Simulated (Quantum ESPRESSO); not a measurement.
# Band gap of cubic hafnium dioxide under compression: a law in pressure and a law in volume

## Problem

An optical experiment in a pressure cell gives a band gap against pressure, while a model of a strained crystal needs it against volume. This problem sets the two descriptions side by side for cubic HfO₂, the fluorite form with space group Fm-3m. At ordinary pressure this phase is stable only at very high temperature or when stabilised by dopants; the common form is monoclinic.

The gap and the pressure have been computed at five volumes: a pivot cell near zero pressure, one compressed cell and three stretched ones. A calculation can hold a stretched cell, whose pressure is negative. A sixth cell, more compressed than the others, is withheld as a test. The starting structure of one or more of the runs came from the Crystallography Open Database.

| quantity | symbol | value | unit | origin |
| --- | --- | --- | --- | --- |
| gap of the pivot row, nearest zero pressure | $E_0$ | 3.748 | eV | computed [1] |
| pressure there | $P_0$ | −0.005 | GPa | computed [1] |
| volume an atom there | $V_0$ | 10.3497 | Å³ | computed [1] |
| pressure of the withheld cell | $P^*$ | 9.392 | GPa | computed [1] |
| its volume an atom | $V^*$ | 10.0392 | Å³ | from the cell |
| gap of the most compressed fitted row | $E_1$ | 3.788 | eV | computed [1] |
| its volume an atom | $V_1$ | 10.1945 | Å³ | computed [1] |
| its pressure | $P_1$ | 4.508 | GPa | computed [1] |

[1] Computed: Quantum ESPRESSO 7.5, DFT LDA, scalar-relativistic, plane waves, GBRV ultrasoft pseudopotentials.

The volumes, gaps and relative pressures of all four cells beside the pivot stand in the first three columns of the table that opens the fit below.

1. Derive the gap as a quadratic in pressure from a gap linear in $\ln V$. What ratio of the two coefficients does the stiffening of the crystal alone produce?
2. Find the pressure coefficient $\alpha$ and the quadratic coefficient $\beta$ from the five cells. Does their ratio call for a deformation potential that changes with volume?
3. Find the volume deformation potential $a_V$ from the pivot and the compressed cell.
4. Predict the gap of the withheld cell from each law. Which law does better?

## From bond length to pressure

In the fluorite structure symmetry fixes every atomic position, so the volume alone sets the bond lengths. The gap is then a function of $x=\ln(V/V_0)$ and can be expanded about the pivot:

$$E_g=E_0+a_Vx+\tfrac12 c\,x^2+\dots$$

The straight-line law sets $c=0$, which makes $a_V$ constant. The term in $c$ is kept here to show what its neglect would do.

Murnaghan's approximation lets the bulk modulus grow linearly with pressure. With $p=P-P_0$, and with $B_0$ taken at the pivot,

$$-\frac{dp}{d\ln V}=B_0+B'p .$$

Separation and integration from the pivot give

$$x=-\int_0^p\frac{dp'}{B_0+B'p'}=-\frac1{B'}\ln\!\left(1+\frac{B'p}{B_0}\right)
=-\frac p{B_0}+\frac{B'p^2}{2B_0^2}-\frac{B'^2p^3}{3B_0^3}+\dots$$

Inserted into the gap and cut after $p^2$, this becomes

$$E_g=E_0+\alpha p+\beta p^2,\qquad \alpha=-\frac{a_V}{B_0},\qquad \beta=\frac{a_VB'+c}{2B_0^2},$$

$$\frac{\beta}{\alpha}=-\frac{B'+c/a_V}{2B_0}.$$

With $c=0$ the ratio is $-B'/2B_0$. It is negative because a stiffer crystal shrinks less for each further gigapascal.

## Fitting the pressure coefficients

Division by $p$ turns the quadratic into a straight line. With the gaps in eV and a factor $10^3$ to give meV,

$$Y=\frac{10^3(E_g-E_0)}{p}=\alpha+\beta p .$$

Least squares minimises $\sum(Y-\alpha-\beta p)^2$. The derivative with respect to $\alpha$ gives $\alpha=\bar Y-\beta\bar p$. With $u=p-\bar p$ and $w=Y-\bar Y$, the remaining sum is $\sum(w-\beta u)^2$, and its derivative gives $\beta=\sum uw/\sum u^2=S_{xy}/S_{xx}$.

Fitted rows beside the pivot; u = p less its mean, w = Y less its mean; the sums of the last two columns are S_xx and S_xy (computed: Quantum ESPRESSO 7.5, DFT LDA, scalar-relativistic, plane waves, GBRV ultrasoft pseudopotentials):

| V (Å³ an atom) | E_g (eV) | p (GPa) | Y (meV/GPa) | u | w | u² | u·w |
| --- | --- | --- | --- | --- | --- | --- | --- |
| 10.1945 | 3.788 | 4.513 | 8.9 | 9.6130 | −0.45 | 92.41 | −4.3258 |
| 10.5049 | 3.710 | −4.172 | 9.1 | 0.9280 | −0.25 | 0.86 | −0.2320 |
| 10.6602 | 3.672 | −8.026 | 9.5 | −2.9260 | 0.15 | 8.56 | −0.4389 |
| 10.8672 | 3.622 | −12.715 | 9.9 | −7.6150 | 0.55 | 57.99 | −4.1883 |
| sum |  | −20.400 | 37.4 |  |  | 159.82 | −9.1850 |
| mean |  | −5.1000 | 9.35 |  |  |  |  |

$$\beta=\frac{-9.1850}{159.82}=-0.0575\ \text{meV/GPa}^2$$

$$\alpha=9.35-(-0.0575)(-5.1000)=9.06\ \text{meV/GPa}$$

The gap opens under pressure, at a slowly falling rate. The residuals $r_i$ show how well the line holds.

Residuals of the line, Y less (intercept + slope × p) (arithmetic):

| p | Y | line | residual |
| --- | --- | --- | --- |
| 4.513 | 8.9 | 8.80 | 0.10 |
| −4.172 | 9.1 | 9.30 | −0.20 |
| −8.026 | 9.5 | 9.52 | −0.02 |
| −12.715 | 9.9 | 9.79 | 0.11 |

The root of the sum of their squares over $n-2=2$ is the scatter, $s=0.18$ meV/GPa.

The outer residuals are positive and the inner ones negative, as a cubic term in the gap would make them. The table cannot establish such a term, however. The gaps are printed to 1 meV, and an error of 1 meV in a gap difference moves $Y$ by about 0.2 meV/GPa at the two cells nearest the pivot, as much as the largest residual.

## Stiffening and the deformation potential

The cells on either side of the pivot give the bulk modulus. The pressure of the stretched one is $-4.172+(-0.005)=-4.177$ GPa, so

$$B_0=\frac{4.508-(-4.177)}{\ln(10.5049/10.1945)}=290\ \text{GPa}.$$

With $B'=4.5$, a chosen typical value, stiffening alone gives

$$-\frac{B'}{2B_0}=-\frac{4.5}{2\times290}=-0.0078\ \text{GPa}^{-1},$$

while the fit gives

$$\frac{\beta}{\alpha}=\frac{-0.0575}{9.06}=-0.0063\ \text{GPa}^{-1}.$$

The standard error of the slope, $s/\sqrt{S_{xx}}$, is about a quarter of $\beta$, and a change of 1 in $B'$ would move the expected ratio by about a fifth. Rounding matters as much: an error of 1 meV in the gap difference of the compressed cell alone shifts $\beta$ by about a quarter of its value. Within these limits the two ratios agree, and no change of $a_V$ with volume is needed. The difference that remains should not be turned into a value of $c$. With one more digit in the computed gaps, $\beta$ is larger in size and the ratio lies much closer to that of stiffening alone, so the difference is mostly rounding.

The pivot and the compressed cell give

$$a_V=\frac{3.788-3.748}{\ln(10.1945/10.3497)}=-2.65\ \text{eV}.$$

The negative sign means that the gap widens as the volume falls. Rounding can put the gap difference of 40 meV off by up to 1 meV, and so $a_V$ by up to 2.65 / 40 = 0.07 eV. With one more digit in the gaps, $a_V$ is slightly smaller in size. As a check, $-a_V/B_0$ is about 9 meV/GPa, in line with the fitted $\alpha$.

## Predicting the withheld cell

The withheld cell lies at $p^*=9.392-(-0.005)=9.397$ GPa. The quadratic law gives

$$E^*_P=3.748+\frac{9.397\,[\,9.06+(-0.0575)\times9.397\,]}{10^3}=3.828\ \text{eV}.$$

Dropping $\beta$ but keeping the same $\alpha$ gives the tangent at the pivot:

$$E^*_{\rm lin}=3.748+\frac{9.397\times9.06}{10^3}=3.833\ \text{eV}.$$

The line in $\ln V$ gives

$$E^*_V=3.748+(-2.65)\ln\frac{10.0392}{10.3497}=3.829\ \text{eV}.$$

All three are extrapolations. For the fitted line, the variance of a new $Y$ is the sum of its own scatter $s^2$, that of the mean $s^2/n$, and that of the slope $s^2/S_{xx}$ times the squared distance from the centre. The last two are independent because $\sum u=0$. Hence

$$\sigma_{\rm pred}=0.18\sqrt{1+\frac14+\frac{(9.397+5.1000)^2}{159.82}}=0.29\ \text{meV/GPa},$$

or roughly 3 meV in the gap at $p^*$. The runs are deterministic and all values of $Y$ share one pivot, so this is a yardstick for misfit and rounding, not a probability. Rounding is the larger part: with one more digit in the gaps, the scatter $s$ is much smaller.

| quantity | estimate | reference | unit | estimate less reference |
| --- | --- | --- | --- | --- |
| gap of the withheld cell, quadratic in P | 3.828 | 3.827 (a) | eV | +0.0010 |
| the same, linear in P | 3.833 | 3.827 (a) | eV | +0.0060 |
| the same, linear in ln V | 3.829 | 3.827 (a) | eV | +0.0020 |

(a) Full calculation of the withheld volume, by Quantum ESPRESSO 7.5, DFT LDA, scalar-relativistic, plane waves, GBRV ultrasoft pseudopotentials.

The reference is a full calculation of the withheld volume at the same level as the fitted cells. The quadratic law is nominally closest, 1 meV too high, and the line in $\ln V$ is 2 meV too high. This does not rank them. The withheld cell is about twice as far from the pivot in $\ln V$ as the compressed fitted cell, so the volume prediction is close to $2E_1-E_0$. Rounding of those two gaps can shift it by up to 1.5 meV, and rounding of the reference adds 0.5 meV. The quadratic law rests on gaps rounded in the same way. With one more digit in the computed gaps, both misses shrink and the quadratic law comes out too low instead of too high, so the table settles neither the order of the two laws nor the sign of the quadratic law's miss. Both laws agree with the full calculation.

The tangent in pressure is 6 meV too high. The quadratic term fitted to the printed gaps removes 5 meV of that; with one more digit in the gaps it removes slightly more than the whole miss. The volume law needs no such correction, because $\ln V$ already contains the stiffening. It reaches its result with two gaps where the quadratic uses five, and is the more economical choice when the volume is known.

## Reach of the result

The test concerns the two laws, not the local density approximation (LDA), which enters both sides. LDA understates the gap itself; its change with volume is the sounder result. Spin–orbit coupling is left out, and with hafnium present it could alter both the gap and its pressure coefficient. The gap is read only at the points of the self-consistency mesh, so a band edge between them would be missed. A constant offset in the computed stress cancels in $p$.

The cubic crystal is also known to have a soft oxygen mode leading towards the tetragonal form. That distortion doubles the cell, so the three-atom cell excludes it. The coefficients describe a lattice held cubic and should not be carried over to monoclinic crystals or amorphous films.

## A neighbouring quantity

The same deformation potential, multiplied by the volume expansion coefficient, gives the part of the gap's temperature shift that comes from thermal expansion. Set against a measured shift in stabilised cubic crystals, it would test whether expansion alone explains the change or whether lattice vibrations act on the gap directly.

Wall times in the study that this comes from, which may hold more runs than are used here (Quantum ESPRESSO's pw.x, LDA, HfO2, 3 atoms, k-mesh 8×8×8, cutoff 45 Ry), all on 8 MPI ranks of Arm Neoverse V1, shared host:

| run | runs | wall time |
| --- | --- | --- |
| cell relaxation | 1 | 15 s |
| SCF | 6 | 3.2 to 4 s each |
